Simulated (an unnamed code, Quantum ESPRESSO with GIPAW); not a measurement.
# MgO2: reducing one 25Mg shielding tensor by hand

A GIPAW calculation (PBE, plane-wave PAW, Quantum ESPRESSO with GIPAW in a patched development version; no macroscopic shape term) gives this shielding tensor, in ppm and Cartesian axes, for one Mg site of MgO2 (atom 1; MgO6; site symmetry -3m):

```
    572.83        0.00        0.00
      0.00      572.83        0.00
      0.00        0.00      514.95
```

The cell is the R-3m form of a database entry, atoms and cell relaxed, static and at 0 K.

**Task.** Find the isotropic shielding, the principal values, span and skew, and the reduced anisotropy and asymmetry.

1. The isotropic value is a third of the trace: (572.83 + 572.83 + 514.95) / 3 = 553.5 ppm.

2. Line positions depend to first order on the symmetric part alone, (σ + σᵀ)/2, which here differs from the tensor by rounding at most. Less the isotropic value it is

```
     19.29        0.00        0.00
      0.00       19.29        0.00
      0.00        0.00      -38.59
```

3. For this traceless matrix D, let p = tr(D²)/6 = 372.2 and q = det(D)/2 = -7182. With φ = arccos(q / p^(3/2)) / 3 = 60.00°, the eigenvalues are 2√p cos(φ + 120°·m): 19.3, 19.3 and -38.6. So σ11 = 515.0, σ22 = 572.8 and σ33 = 572.8 ppm.

4. Span Ω = σ33 − σ11 = 57.9 ppm. Skew κ = 3(σ_iso − σ22)/Ω = -1.00.

5. In the Haeberlen order, zz is the value farthest from σ_iso (515.0), yy the nearest (572.8). The reduced anisotropy is σ_zz − σ_iso = -38.6 ppm and η = (σ_yy − σ_xx)/(σ_zz − σ_iso) = 0.00. η = 0 and κ = ±1 follow from the axis through the site.

6. From the shielding alone, a static powder pattern of a rigid site is 57.9 ppm wide, with its peak 0.0 ppm from the most shielded edge; the quadrupolar coupling of this nucleus reshapes it and can swamp it.

Measured cost of this study's runs, whether or not they are used above (PBE, MgO2, 3 atoms, k-mesh 6×6×6, cutoff 65 Ry), all on 2 MPI ranks of Arm Neoverse N1, shared host:

| program | run | wall time |
| --- | --- | --- |
| Quantum ESPRESSO's pw.x | SCF | 68 s |
| Quantum ESPRESSO's gipaw.x | NMR shieldings | 8.5 min |

Each time is that of one step. Some steps read the files of earlier runs, which need not all be listed here.

[Banner, clock, file and message-heading lines were taken out of the pw.x and gipaw.x logs.]

[Logs are printed without paths, hosts, clocks, repeated set-up lines and the standing remarks that a program may print on its own settings, such as how far it seeks lower states.]

[Hosts, paths, dates, database ids (printed as entryN), source tags and the programs' standing remarks are cut or masked in the printed files.]

[This study's Quantum ESPRESSO runs used a patched development version (8.0dev).]
